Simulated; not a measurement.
# Tuning the hybrid under G0W0: NaFeN (P6_3mc), part 2 of 2

Wanted: the sensitivity of G0W0 for NaFeN (P6_3mc) to the exact-exchange fraction.

G0W0 on a series of starts, plane waves, PAW. Known limits of the many-body steps: not at the basis limit; mesh may overstate the screening; no spin polarisation; d states lean on the start; coarse k mesh.

So far. Step 5 (Start PBE with 40 % screened exact exchange): Against the run with 6×6×2 mesh, 310 empty bands, screening to 150 eV, PAW set soft_1 files on PBE with 20 % screened exact exchange, the gap moves by −0.18 eV, while the start moved by −0.40 eV.

In doubt: one-shot GW on d or f shells is unsure, so the values of those runs are not to be relied on.

## 6. Start PBE with 50 % screened exact exchange

This step: G0W0 on PBE with a share 0.5 of screened exact exchange (omega 0.2078 1/A), plane waves, PAW; PAW set soft_1.

The input, input.yaml:

```yaml
crystal:
  lattice:
    - [2.9791986867, 0.0, 0.0]
    - [-1.4895993434, 2.5800617456, 0.0]
    - [0.0, 0.0, 9.67759076]
  atoms:
    - { symbol: Na, position: [0.66666667, 0.33333333, 0.76069016] }
    - { symbol: Na, position: [0.33333333, 0.66666667, 0.26069016] }
    - { symbol: Fe, position: [0.0, 0.0, 0.51816637] }
    - { symbol: Fe, position: [0.0, 0.0, 0.01816637] }
    - { symbol: "N", position: [0.33333333, 0.66666667, 0.56578347] }
    - { symbol: "N", position: [0.66666667, 0.33333333, 0.06578347] }
kpoints:
  mp_grid: { grid: [6, 6, 2] }
hamiltonian:
  xc:
    exchange: pbe
    correlation: pbe
    exx: { coeff: 0.5, omega: 0.2078 }
  pseudopotentials: { kind: paw, paw: { folder: soft_1 } }
scf:
  occupations: { method: fixed }
gw:
  n_empty_bands: 310
  ecut_chi: 150.0
  qp_bands: [v2, c2]
  qp_kpoints: band_edges
  screening: { model: contour_deformation }
```

Launch:

```
dft run input.yaml --threads 2 --pin off --max-ram 92160MiB --backend cuda --events-out ev --progress --plain --runs-dir out --devices 1 --max-vram 13GiB
```

Numbers of over 12 decimals in the logs are rounded to 6 here.

The log of the run:

```text
GPUs: using 1 of 1 available (devices: 1).
[...]
GPU FFT provider: cuFFT
GPU libraries: cuBLAS 13.8.2, cuFFT 12.4.0, cuSOLVER 12.3.4
Crystal: 6 atoms, lattice volume = 74.387 Å³
Basis set: ecut = 420 eV, 1401 PW (Γ)
Bands: 36, of which v1, the nominal top of the filled ones, is band 30 counted from 1 (29 counted from 0)
Symmetry: 12 space group operations
[...]
k-points: 14 of 72
[...]
9    29      7.6756   -28.2067     3.9011   -25.8647  0.6586     9.1248     9.2348  root ?
     9    30      7.6756   -28.2067     3.9011   -25.8647  0.6586     9.1248     9.2348  root ?
[...]
13    29      9.1086   -28.5956     3.4619   -26.5751  0.6852    10.4783    10.5501  root
    13    30      9.1086   -28.5956     3.4619   -26.5751  0.6852    10.4783    10.5501  root
    13    31     10.0547   -14.1140    -4.7885   -18.6428  0.7056     9.7986     9.7951  root
    13    32     10.0547   -14.1140    -4.7885   -18.6428  0.7056     9.7986     9.7951  root
[key lines of the parts left out:]
Free energy (F): -12692.465631 eV
Fermi energy:    9.109200 eV
```

Elapsed: 73 s, on 1 × NVIDIA H100 80GB HBM3 (shared by 6 runs) with 2 threads of AMD EPYC 7R13 (Zen 3), shared host; peak memory 1.8 GiB; 94 s of CPU time.

This step gave:

- bands summed: 340
- RPA ε∞ on this mesh (eigenvalues): 5.076, 14.26, 14.26
- plane waves in the screening matrix: 289
- G0W0 gap on the mesh: -0.7604 eV
- k of the valence top: 0.3333, 0.3333, 0
- k of the conduction bottom: 0.3333, 0.3333, 0
- starting gap on the mesh: 0.9439 eV
- least direct G0W0 gap on the computed points: -0.7604 eV

Against the run with 6×6×2 mesh, 310 empty bands, screening to 150 eV, PAW set soft_1 files on PBE with 40 % screened exact exchange, the gap moves by −1.63 eV, while the start moved by +0.22 eV.

## 7. Start PBE with 60 % screened exact exchange

This step: G0W0 on PBE with a share 0.6 of screened exact exchange (omega 0.2078 1/A), plane waves, PAW; PAW set soft_1.

input.yaml: that of step 6 with these lines changed.

```diff
@@ -18,3 +18,3 @@
     correlation: pbe
-    exx: { coeff: 0.5, omega: 0.2078 }
+    exx: { coeff: 0.6, omega: 0.2078 }
   pseudopotentials: { kind: paw, paw: { folder: soft_1 } }
```

The log of the run:

```text
GPUs: using 1 of 1 available (devices: 1).
[...]
GPU FFT provider: cuFFT
GPU libraries: cuBLAS 13.8.2, cuFFT 12.4.0, cuSOLVER 12.3.4
Crystal: 6 atoms, lattice volume = 74.387 Å³
Basis set: ecut = 420 eV, 1401 PW (Γ)
Bands: 36, of which v1, the nominal top of the filled ones, is band 30 counted from 1 (29 counted from 0)
Symmetry: 12 space group operations
[...]
k-points: 14 of 72
[...]
2    32     13.7118   -12.2353    -3.4968   -15.7497  0.7427    13.7294    13.7294  root
     3    29      6.3812   -29.1265     4.0831   -27.0048  0.7118     8.2518     8.3428  root
[...]
13    29      8.6641   -28.2743     3.4247   -26.5026  0.7416    10.2708    10.3170  root
    13    30      8.6641   -28.2743     3.4247   -26.5026  0.7416    10.2708    10.3170  root
    13    31     10.5811   -12.6245    -4.9638   -17.1170  0.7652    10.1139    10.1098  root
    13    32     10.5811   -12.6245    -4.9638   -17.1170  0.7652    10.1139    10.1098  root
[key lines of the parts left out:]
Free energy (F): -12691.865972 eV
Fermi energy:    8.664086 eV
```

It took 71 s on 1 × NVIDIA H100 80GB HBM3 (shared by 6 runs) with 2 threads; peak memory 1.8 GiB.

Numbers from this step:

```yaml
bands_summed: 340
rpa_eps_infinity_on_this_mesh_eigenvalues: 3.864, 6.553, 6.553
plane_waves_in_the_screening_matrix: 289
g0w0_gap_on_the_mesh: -0.2074 eV
k_of_the_valence_top: 0.3333, 0.3333, 0
k_of_the_conduction_bottom: 0.3333, 0.3333, 0
starting_gap_on_the_mesh: 1.917 eV
least_direct_g0w0_gap_on_the_computed_points: -0.2074 eV
```

Against the run with 6×6×2 mesh, 310 empty bands, screening to 150 eV, PAW set soft_1 files on PBE with 50 % screened exact exchange, the gap moves by +0.55 eV, while the start moved by +0.97 eV.

## 8. The series

All with 6×6×2 mesh, 310 empty bands, screening to 150 eV, PAW set soft_1 files. The hybrids mix exact exchange into PBE, at short range alone; the row at zero is PBE. Times are wall times on 1 × NVIDIA H100 80GB HBM3 (shared by 6 runs) with 2 threads of AMD EPYC 7R13 (Zen 3), shared host, good to a factor of about two.

| exact-exchange fraction | starting gap (eV) | G0W0 gap (eV) | shift (eV) | mean RPA ε∞ | time |
| --- | --- | --- | --- | --- | --- |
| 0 | 0.34 | 0.70 | +0.36 | 24.42 | 29 s |
| 0.15 | 0.92 | 0.95 | +0.02 | 15.62 | 67 s |
| 0.2 | 1.12 | 1.05 | −0.07 | 14.81 | 49 s |
| 0.4 | 0.72 | 0.87 | +0.15 | 29.99 | 76 s |
| 0.5 | 0.94 | -0.76 | −1.70 | 11.20 | 73 s |
| 0.6 | 1.92 | -0.21 | −2.12 | 5.66 | 71 s |

The parts of the quasiparticle energy at the two band edges (eV; QP = start + Σx + Σc − Vxc):

| run | edge | start | Σx | Σc | Vxc | Z | QP |
| --- | --- | --- | --- | --- | --- | --- | --- |
| PBE | valence top | 9.92 | -27.52 | 2.26 | -25.70 | 0.63 | 10.37 |
| PBE | conduction bottom | 10.26 | -24.82 | -3.73 | -29.35 | 0.62 | 11.07 |
| PBE with 60 % screened exact exchange | valence top | 8.66 | -28.27 | 3.43 | -26.50 | 0.74 | 10.32 |
| PBE with 60 % screened exact exchange | conduction bottom | 10.58 | -12.64 | -4.97 | -17.14 | 0.77 | 10.11 |

For a hybrid start, Vxc holds its share of exact exchange.

## 9. What came out

```
PBE                                   : start 0.34 eV, G0W0 0.70 eV
PBE with 15 % screened exact exchange : start 0.92 eV, G0W0 0.95 eV
PBE with 20 % screened exact exchange : start 1.12 eV, G0W0 1.05 eV
PBE with 40 % screened exact exchange : start 0.72 eV, G0W0 0.87 eV
PBE with 50 % screened exact exchange : start 0.94 eV, G0W0 -0.76 eV
PBE with 60 % screened exact exchange : start 1.92 eV, G0W0 -0.21 eV
known limits                          : not at the basis limit; mesh may overstate the screening; no spin polarisation; d states lean on the start; coarse k mesh
```

From 0 to 0.6 the starting gap changes by +1.58 eV and the G0W0 gap by −0.91 eV, while the mean ε∞ goes from 24.42 to 5.66. Between PBE with 40 % screened exact exchange and PBE with 50 % screened exact exchange the G0W0 conduction edge passes to a state of another character (Σx -23.1 against -14.1 eV), so the series joins unlike states. Near the crossing the other state may lie outside the window of levels solved, and the gap is then an upper bound. Bands and cutoff are finite, so the gap is not at the basis limit. The miss can reach some tenths of an eV and take either sign; the mesh is an error of its own. The 6×6×2 mesh is coarse for this cell (its supercell is 18 Å along the shortest edge). The RPA ε∞ on it, from the PBE start, is 6.04 and 33.60; such meshes misread the long-range screening, most where the gap is narrow. For the PBE with 40 % screened exact exchange start: The RPA ε∞ on this mesh reaches over 25; with a narrow direct gap a coarse mesh can overstate it, and the correction is then too small. The runs have no spin polarisation. For a closed low-spin shell that is the natural state; where a d or f shell is open it is a constraint, and the gap is then not the crystal's own. With d states at the gap, one-shot GW leans hard on its start.

[Paths, hosts, dates, memory and timing lines, banners, echoed tables and standing remarks are left out of the program output.]

[Logs are printed without paths, hosts, clocks, repeated set-up lines and the standing remarks that a program may print on its own settings, such as how far it seeks lower states.]

[Runs of the session that timed out or met a known fault of the program may be left out.]

[Cells called generated may have been cut or substituted from an entry of the Crystallography Open Database or the Materials Project.]

[Hosts, paths, dates, database ids (printed as entryN), source tags and the programs' standing remarks are cut or masked in the printed files.]
